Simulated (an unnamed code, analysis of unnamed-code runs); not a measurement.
**Preparing BeH2 (Ibam) as a host crystal**

Aim: the runs on the perfect crystal BeH2 (Ibam) that a defect calculation needs first.

Main program and level: unnamed code; plane-wave PAW DFT, LDA; relaxation of the host's cell and atoms, in the first sound run; inputs show where later runs differ.

**1. Starting point**

It takes space group Ibam (No. 72, orthorhombic). The conventional cell has a = 4.102 Å, b = 8.961 Å, c = 7.636 Å, α = 90.00°, β = 90.00°, γ = 90.00°. Nearest to Be lie 4 H at 1.43 Å. H has 2 Be at 1.43 Å nearest. Nearest to H lie 2 Be at 1.43 Å. Farther neighbours are not listed.

**2. Host cell relaxation**

Cell and atoms are relaxed together, until forces and stress fall under their thresholds.

Contents of cell/input.yaml:

```yaml
crystal:
  lattice:
    - [-2.0508216, 4.480258, 3.8179129]
    - [2.0508216, -4.480258, 3.8179129]
    - [2.0508216, 4.480258, -3.8179129]
  atoms:
    - { symbol: Be, position: [0.25, 0.75, 0.5] }
    - { symbol: Be, position: [0.75, 0.25, 0.5] }
    - { symbol: Be, position: [0.16863063, 0.62182736, 0.79045798] }
    - { symbol: Be, position: [0.66863062, 0.87817264, 0.54680327] }
    - { symbol: Be, position: [0.33136937, 0.12182736, 0.45319673] }
    - { symbol: Be, position: [0.83136938, 0.37817264, 0.20954202] }
    - { symbol: H, position: [0.56318209, 0.37686836, 0.63663296] }
    - { symbol: H, position: [0.2597646, 0.07345087, 0.63663296] }
    - { symbol: H, position: [0.7597646, 0.12313164, 0.18631373] }
    - { symbol: H, position: [0.93681791, 0.57345087, 0.81368627] }
    - { symbol: H, position: [0.68851873, 0.2244509, 0.91296963] }
    - { symbol: H, position: [0.18851873, 0.2755491, 0.46406783] }
    - { symbol: H, position: [0.31148127, 0.7755491, 0.08703037] }
    - { symbol: H, position: [0.81148127, 0.7244509, 0.53593217] }
    - { symbol: H, position: [0.06318209, 0.42654913, 0.18631373] }
    - { symbol: H, position: [0.2402354, 0.87686836, 0.81368627] }
    - { symbol: H, position: [0.7402354, 0.92654913, 0.36336704] }
    - { symbol: H, position: [0.43681791, 0.62313164, 0.36336704] }
basis:
  ecutwfc: 420
  xc_grid: 2
hamiltonian:
  xc: lda
kpoints:
  mp_grid: { grid: [8, 8, 8] }
scf:
  occupations: { method: fixed }
  max_iter: 100
relax:
  f_tol: 0.005
  max_steps: 60
  cell: {}
output:
  forces: true
  stress: true
checkpoint:
  write: "../cell.run"
  compress: false
  write_wavefunctions: false
  write_every: 100000
```

On the command line:

```sh
$ dft run input.yaml --threads 4 --pin off --max-ram 7536MiB --backend cpu --events-out ev --progress --plain --runs-dir out
```

Numbers of over 12 decimals in the logs are rounded to 6 here.

Output:

```text
[... repeated set-up lines and file paths are left out, and long positions are rounded to six places ...]
Engine: dft, x86_64-unknown-linux-gnu
Pseudopotentials: kind: paw
Pseudopotential: Be, paw, valence charge 2, recommended cutoff 420 eV (normal), Be.paw
Pseudopotential: H, paw, valence charge 1, recommended cutoff 420 eV (normal), H.paw
Functional definition: SPW92
  exchange = slater_x
  correlation = pw_c
Crystal: 18 atoms, lattice volume = 140.319 Å³
Basis set: ecut = 420 eV, 2761 PW (Γ), exchange–correlation on 90×90×90 points (8 copies of the dense FFT grid, shifted against one another)
Bands: 30, of which v1, the nominal top of the filled ones, is band 12 counted from 1 (11 counted from 0)
Symmetry: 8 space group operations
Space group: Ibam (ITA 72), of the structure as read, at distance tolerance 5.2e-5 Å
k-points: 95 of 512
Non-local potential: Be, projectors of the file, l = 0: 2, l = 1: 2, l = 2: 1
Non-local potential: H, projectors of the file, l = 0: 2, l = 1: 1
PAW form: soft (Blöchl's): semilocal exchange-correlation on the pseudo side does not see the compensation charge
PAW frozen core: Be, regenerated for the run's functional, and the local potential with it (the file was generated under x = pbe(κ = 0.804, μ = 0.219515), c = pbe(β = 0.066725))
PAW one-centre angular grid: Be, 110 points (default); XC on 64 Gauss nodes
PAW one-centre angular grid: H, 110 points (default); XC on 64 Gauss nodes
Initial density: superposition of atomic densities (neutral atoms: chi_scale 0, normalization atom), corrected by the library's trained network
Initial wavefunctions: pseudopotential atomic-orbital guess
Functional: x = slater, c = lda
SCF iter   1: F=—  HF=-717.655716 eV  |F-HF|=—  |Δ(HF+E_count)|=         —  Δρ=1.27e-2  dr2=1.53e-1  ethr=1.77e-3  ⟨swp⟩=5.1  Hψ=12562  notcnv=0  defer=1319
preconditioner: auto → none  [insulator: Δε(μ)=5.030 eV  Ē_g=11.690 eV  n_scr=16 (ndim 8)  ℏωp=15.4 eV  f_vac=0.000  ε∞_Penn≈2.7]
SCF iter   2: F=—  HF=-717.608372 eV  |F-HF|=—  |Δ(HF+E_count)|=   4.73e-2  Δρ=4.51e-3  dr2=1.97e-2  ethr=6.36e-4  ⟨swp⟩=1.0  Hψ=3610  notcnv=0  defer=1243
SCF iter   3: F=—  HF=-717.601766 eV  |F-HF|=—  |Δ(HF+E_count)|=   6.61e-3  Δρ=3.10e-4  dr2=1.01e-4  ethr=8.19e-5  ⟨swp⟩=2.4  Hψ=3013  notcnv=0  defer=529
automatic band count: iteration 3 solves 21 bands in place of 30: the levels show a gap, and the empty bands left out lie too high to hold charge; the band table lists the bands solved (type scf.n_extra_bands for more)
SCF iter   4: F=—  HF=-717.601774 eV  |F-HF|=—  |Δ(HF+E_count)|=   8.25e-6  Δρ=9.04e-5  dr2=1.36e-5  ethr=4.23e-7  ⟨swp⟩=2.5  Hψ=2767  notcnv=0  defer=284
SCF iter   5: F=—  HF=-717.601729 eV  |F-HF|=—  |Δ(HF+E_count)|=   4.55e-5  Δρ=1.83e-5  dr2=5.40e-7  ethr=5.68e-8  ⟨swp⟩=2.2  Hψ=2720  notcnv=0  defer=188
SCF iter   6: F=-717.601729 eV  HF=-717.601729 eV  |F-HF|=2.50e-9  |Δ(HF+E_count)|=   1.69e-7  Δρ=2.73e-6  dr2=7.39e-9  ethr=4.17e-10  ⟨swp⟩=4.1  Hψ=5798  notcnv=0
SCF 1 converged in 6 iterations: F = -717.601729 eV  dr2 = 7.39e-9
  greatest PAW one-centre occupation: 0.369 electrons in one spin orbital (limit 2), on the Be atom at site 5 (counted from 0), in its partial waves of l = 0
relax step   1: F+E_penalty+E_count = -717.60172869 eV  Δ(F+E_penalty+E_count) = +0.000e0 eV  max|allowed force component| = 1.039e-1 eV/Å  Δτ_max = 0.0000 Å  P = -1.817 GPa  Ω = 140.319 Å³  (6 SCF iters, dr2 threshold 1.00e-7 eV, accepted)
[... the SCF cycles and remarks between the steps are left out from here to the last step ...]
relax step   2: F+E_penalty+E_count = -717.73661851 eV  Δ(F+E_penalty+E_count) = -1.349e-1 eV  max|allowed force component| = 6.236e-2 eV/Å  Δτ_max = 0.0673 Å  P = -0.625 GPa  Ω = 130.928 Å³  energy of the carried Pulay correction = +9.649e-3 eV  (5 SCF iters, dr2 threshold 1.80e-6 eV, accepted)
relax step   3: F+E_penalty+E_count = -717.76639952 eV  Δ(F+E_penalty+E_count) = -2.978e-2 eV  max|allowed force component| = 3.209e-2 eV/Å  Δτ_max = 0.0898 Å  P = +0.438 GPa  Ω = 124.524 Å³  energy of the carried Pulay correction = +1.662e-2 eV  (5 SCF iters, dr2 threshold 1.62e-6 eV, accepted)
relax step   4: F+E_penalty+E_count = -717.76720021 eV  Δ(F+E_penalty+E_count) = -8.007e-4 eV  max|allowed force component| = 9.329e-3 eV/Å  Δτ_max = 0.0203 Å  P = +0.040 GPa  Ω = 125.976 Å³  energy of the carried Pulay correction = +1.501e-2 eV  (4 SCF iters, dr2 threshold 6.34e-7 eV, accepted)
relax step   5: F+E_penalty+E_count = -717.76728758 eV  Δ(F+E_penalty+E_count) = -8.737e-5 eV  max|allowed force component| = 2.839e-3 eV/Å  Δτ_max = 0.0029 Å  P = +0.010 GPa  Ω = 125.959 Å³  energy of the carried Pulay correction = +1.503e-2 eV  (4 SCF iters, dr2 threshold 1.54e-8 eV, accepted)
relax step   6: F+E_penalty+E_count = -717.75670680 eV  Δ(F+E_penalty+E_count) = +1.058e-2 eV  max|allowed force component| = 3.012e-3 eV/Å  Δτ_max = 0.0000 Å  P = -0.076 GPa  Ω = 125.959 Å³  stress off target by 8.42e-2 GPa  SCF on the basis re-selected at this cell (its energy is not comparable with the rows above)  (5 SCF iters)
relax step   7: F+E_penalty+E_count = -717.75721815 eV  Δ(F+E_penalty+E_count) = -5.113e-4 eV  max|allowed force component| = 6.227e-4 eV/Å  Δτ_max = 0.0030 Å  P = -0.003 GPa  Ω = 125.596 Å³  energy of the carried Pulay correction = +3.833e-4 eV  (4 SCF iters, dr2 threshold 1.77e-8 eV, accepted)
iter 1 solved again at ethr=8.37e-7 eV; its pass at ethr=3.10e-3 eV (dr2=2.01e-4 eV) is discarded
SCF iter   1: F=—  HF=-717.756847 eV  |F-HF|=—  |Δ(HF+E_count)|=         —  Δρ=1.02e-5  dr2=1.75e-8  ethr=8.37e-7  ⟨swp⟩=2.6  Hψ=17190  notcnv=0  defer=1512
eigensolver tolerance schedule: the retry pair's looser diagonalisation over-reported the residual by 11479.20 of it (diagonalisation noise at an unbounded share of the residual, at the tolerance the schedule requests for it); [...]
SCF iter   2: F=—  HF=-717.756840 eV  |F-HF|=—  |Δ(HF+E_count)|=   6.45e-6  Δρ=5.44e-6  dr2=5.42e-9  ethr=7.29e-11  ⟨swp⟩=2.8  Hψ=3380  notcnv=0  defer=1349
SCF iter   3: F=—  HF=-717.756840 eV  |F-HF|=—  |Δ(HF+E_count)|=   6.52e-9  Δρ=9.05e-7  dr2=1.19e-9  ethr=2.26e-11  ⟨swp⟩=2.5  Hψ=2802  notcnv=0  defer=1349
SCF iter   4: F=-717.756840 eV  HF=-717.756840 eV  |F-HF|=5.10e-11  |Δ(HF+E_count)|=  4.00e-10  Δρ=3.39e-7  dr2=9.73e-11  ethr=1.00e-12  ⟨swp⟩=2.6  Hψ=7467  notcnv=0
SCF 8 converged in 4 iterations: F = -717.756840 eV  dr2 = 9.73e-11
relax step   8: F+E_penalty+E_count = -717.75684033 eV  Δ(F+E_penalty+E_count) = +3.778e-4 eV  max|allowed force component| = 6.407e-4 eV/Å  Δτ_max = 0.0000 Å  P = -0.005 GPa  Ω = 125.596 Å³  stress off target by 1.15e-2 GPa  SCF on the basis re-selected at this cell (its energy is not comparable with the rows above)  (4 SCF iters)
basis re-selected at this cell: Δ(F+E_penalty+E_count) = +3.778e-4 eV, ΔP = -0.002 GPa vs the last step (what re-selecting the basis moved, of the pressure what is left beyond the Pulay correction that the steps carried, after the strain that the cell walked [...]
SCF converged after 4 iterations
Free energy (F): -717.756840 eV
Harris-Foulkes:  -717.756840 eV  (|F-HF|=5.10e-11)
Internal energy: -717.756840 eV  (E = F + TS)
E sigma→0 (E₀):  -717.756840 eV
Fermi energy:    -0.704288 eV
--- Per-component energies (eV) ---
  E_band       = -81.089594
  E_kinetic    = 286.283166
  E_local      = -245.026933  (includes V_loc(G=0)·N_el)
  E_nonlocal   = 47.872967
  E_hartree    = 53.868605
  E_xc         = -221.546151
  E_vxc        = -260.569819  (∫ρ·V_xc dr)
  E_paw        = -337.063577  (= ΣΔE_a)
  E_vpaw       = -17.370707  (= ΣTr[D̂ρ^β])
  E_aug_tail   = -0.015411  (compensation charges beyond the density's cutoff)
  E_ewald      = -302.311229
  E_core_change = 0.181723  (= ΣΔE_core)
  E_smearing   = -0.000000  (= −TS)
  E_closure    = -0.000000  (closes the sum)
  Σ components = -717.756840   (vs F -717.756840, Δ=0.00e0)
--- Forces (eV/Å), atoms counted from 1 ---
  atom   1  Be    -0.00000000     0.00000000     0.00000000
  atom   2  Be     0.00000000     0.00000000     0.00000000
  atom   3  Be    -0.00036725    -0.00004977     0.00000000
  atom   4  Be     0.00036725    -0.00004977     0.00000000
  atom   5  Be    -0.00036725     0.00004977     0.00000000
  atom   6  Be     0.00036725     0.00004977     0.00000000
  atom   7  H     -0.00009868     0.00009006     0.00018978
  atom   8  H     -0.00009868     0.00009006    -0.00018978
  atom   9  H      0.00009868     0.00009006    -0.00018978
  atom  10  H     -0.00009868    -0.00009006    -0.00018978
  atom  11  H     -0.00005160    -0.00064068     0.00000000
  atom  12  H      0.00005160    -0.00064068     0.00000000
  atom  13  H      0.00005160     0.00064068     0.00000000
  atom  14  H     -0.00005160     0.00064068     0.00000000
  atom  15  H      0.00009868     0.00009006     0.00018978
  atom  16  H     -0.00009868    -0.00009006     0.00018978
  atom  17  H      0.00009868    -0.00009006     0.00018978
  atom  18  H      0.00009868    -0.00009006    -0.00018978
  max |Σ_I F_I| component: 1.05e-17 eV/Å
--- Stress (GPa, compression-positive) ---
       -0.011452       0.000000       0.000000
        0.000000      -0.004430       0.000000
        0.000000       0.000000       0.001789
  P = ⅓ Tr σ = -0.0047 GPa (-0.047 kbar)
--- Relaxed structure (6 steps of the walk, 6 accepted, 2 SCFs on fresh bases) ---
  F+E_penalty+E_count = -717.75684033 eV   max|allowed force component| = 6.407e-4 eV/Å   (the final SCF, on the basis selected at the relaxed cell)
  cell:  # Å, volume = 125.5965 Å³
    - [-1.957064, 4.317207, 3.716290]
    - [1.957064, -4.317207, 3.716290]
    - [1.957064, 4.317207, -3.716290]
  atoms:
    - { symbol: Be, position: [0.250000, 0.75, 0.500000] }
    - { symbol: Be, position: [0.750000, 0.25, 0.500000] }
    - { symbol: Be, position: [0.168136, 0.620777, 0.788913] }
    - { symbol: Be, position: [0.668136, 0.879223, 0.547359] }
    - { symbol: Be, position: [0.331864, 0.120777, 0.452641] }
    - { symbol: Be, position: [0.831864, 0.379223, 0.211087] }
    - { symbol: H, position: [0.565224, 0.401709, 0.657355] }
    - { symbol: H, position: [0.255646, 0.092131, 0.657355] }
    - { symbol: H, position: [0.755646, 0.098291, 0.163515] }
    - { symbol: H, position: [0.934776, 0.592131, 0.836485] }
    - { symbol: H, position: [0.678076, 0.243806, 0.921882] }
    - { symbol: H, position: [0.178076, 0.256194, 0.434270] }
    - { symbol: H, position: [0.321924, 0.756194, 0.078118] }
    - { symbol: H, position: [0.821924, 0.743806, 0.565730] }
    - { symbol: H, position: [0.065224, 0.407869, 0.163515] }
    - { symbol: H, position: [0.244354, 0.901709, 0.836485] }
    - { symbol: H, position: [0.744354, 0.907869, 0.342645] }
    - { symbol: H, position: [0.434776, 0.598291, 0.342645] }
```

It took 16 s on 4 threads of Intel Xeon Platinum 8488C (Sapphire Rapids), shared host; peak memory 0.75 GiB.

The steps of the relaxation:

```csv
step,energy less that of the first step (eV),largest force component (eV/Å),pressure (GPa),volume (Å³)
1,0.0000,0.1039,-1.82,140.32
2,-0.1349,0.0624,-0.63,130.93
3,-0.1647,0.0321,0.44,124.52
4,-0.1655,0.0093,0.04,125.98
5,-0.1656,0.0028,0.01,125.96
6,-0.1550,0.0030,-0.08,125.96
7,-0.1555,0.0006,0.00,125.60
8*,-0.1551,0.0006,0.00,125.60
```

Relaxation steps marked * repeat the geometry before them on a plane-wave basis chosen anew for their cell, so energy and pressure can jump there. The log counts 2 steps on a newly chosen plane-wave basis, not all of them marked here; energy and pressure can jump at such steps.

The run keeps the 8 symmetry operations that it works with, so distortions that break them were not tested.

```csv
"conventional cell, symmetrised",before,after,change
a (Å),4.102,3.914,-4.6 %
b (Å),8.961,8.634,-3.6 %
c (Å),7.636,7.433,-2.7 %
volume (Å³/atom),7.80,6.98,-10.5 %
```

The atoms that moved most (Å, as changes of fractional coordinates times the final cell):

```csv
atom,dx,dy,dz,length
H11,0.076,-0.090,0.000,0.118
H14,0.076,0.090,0.000,0.118
H13,-0.076,0.090,0.000,0.118
H12,-0.076,-0.090,0.000,0.118
H16,0.085,0.009,0.023,0.089
H8,0.085,-0.009,-0.023,0.089
H7,0.085,-0.009,0.023,0.089
H18,-0.085,0.009,-0.023,0.089
```

Numbers from this step:

```
pressure : -0.004698 GPa
```

The relaxation ends with a largest force component of 6.4e-4 eV/Å and a pressure of 0.00 GPa.

**3. Primitive cell on a dense mesh**

A dense mesh gives the host's converged energy, against which the supercell's sampling is tested.

This step: plane-wave PAW DFT, LDA; single point of the host's primitive cell on a dense mesh (unnamed code).

Contents of dense/input.yaml:

```yaml
crystal:
  lattice:
    - [-1.9570639052, 4.3172071268, 3.7162898592]
    - [1.9570639052, -4.3172071268, 3.7162898592]
    - [1.9570639052, 4.3172071268, -3.7162898592]
  atoms:
    - { symbol: Be, position: [0.25, 0.75, 0.5] }
    - { symbol: Be, position: [0.75, 0.25, 0.5] }
    - { symbol: Be, position: [0.1681360718, 0.6207769034, 0.7889129752] }
    - { symbol: Be, position: [0.6681360718, 0.8792230966, 0.5473591684] }
    - { symbol: Be, position: [0.3318639282, 0.1207769034, 0.4526408316] }
    - { symbol: Be, position: [0.8318639282, 0.3792230966, 0.2110870248] }
    - { symbol: H, position: [0.5652238934, 0.4017091024, 0.6573553368] }
    - { symbol: H, position: [0.2556462344, 0.0921314433, 0.6573553368] }
    - { symbol: H, position: [0.7556462344, 0.0982908976, 0.163514791] }
    - { symbol: H, position: [0.9347761066, 0.5921314433, 0.836485209] }
    - { symbol: H, position: [0.6780760713, 0.2438064125, 0.9218824838] }
    - { symbol: H, position: [0.1780760713, 0.2561935875, 0.4342696589] }
    - { symbol: H, position: [0.3219239287, 0.7561935875, 0.0781175162] }
    - { symbol: H, position: [0.8219239287, 0.7438064125, 0.5657303411] }
    - { symbol: H, position: [0.0652238934, 0.4078685567, 0.163514791] }
    - { symbol: H, position: [0.2443537656, 0.9017091024, 0.836485209] }
    - { symbol: H, position: [0.7443537656, 0.9078685567, 0.3426446632] }
    - { symbol: H, position: [0.4347761066, 0.5982908976, 0.3426446632] }
basis:
  ecutwfc: 420
  xc_grid: 2
hamiltonian:
  xc: lda
kpoints:
  mp_grid: { grid: [8, 8, 8] }
scf:
  occupations: { method: fermi_dirac, width: 0.01 }
  max_iter: 80
```

Output:

```text
[...]
Crystal: 18 atoms, lattice volume = 125.596 Å³
Basis set: ecut = 420 eV, 2433 PW (Γ), exchange–correlation on 90×90×90 points (8 copies of the dense FFT grid, shifted against one another)
Bands: 30, of which v1, the nominal top of the filled ones, is band 12 counted from 1 (11 counted from 0)
Symmetry: 8 space group operations
[...]
k-points: 95 of 512
[...]
SCF iter   1: F=—  HF=-717.814599 eV  |F-HF|=—  |Δ(HF+E_count)|=         —  Δρ=1.42e-2  dr2=1.62e-1  ethr=1.77e-3  ⟨swp⟩=6.9  Hψ=15962  notcnv=0  defer=225
[...]
SCF iter   6: F=-717.756840 eV  HF=-717.756840 eV  |F-HF|=3.03e-10  |Δ(HF+E_count)|=   7.52e-8  Δρ=2.09e-6  dr2=4.20e-9  ethr=5.23e-10  ⟨swp⟩=2.0  Hψ=3519  notcnv=0
SCF 1 converged in 6 iterations: F = -717.756840 eV  dr2 = 4.20e-9
[...]
SCF converged after 6 iterations
Free energy (F): -717.756840 eV
[...]
Internal energy: -717.756840 eV  (E = F + TS)
E sigma→0 (E₀):  -717.756840 eV
Fermi energy:    1.662175 eV
[...]
```

Wall time 2 s (4 threads); peak memory 0.63 GiB; 7.6 s of CPU time.

(Continued in part 2 of 3.)

[Logs are printed without paths, hosts, clocks, repeated set-up lines and the standing remarks that a program may print on its own settings, such as how far it seeks lower states.]

[Hosts, paths, dates, database ids (printed as entryN), source tags and the programs' standing remarks are cut or masked in the printed files.]

[Runs of the host that timed out are not shown.]

[For some hosts the program warned that the k-mesh of the response run may be too coarse for force constants and the static dielectric constant; such warnings are not always shown.]
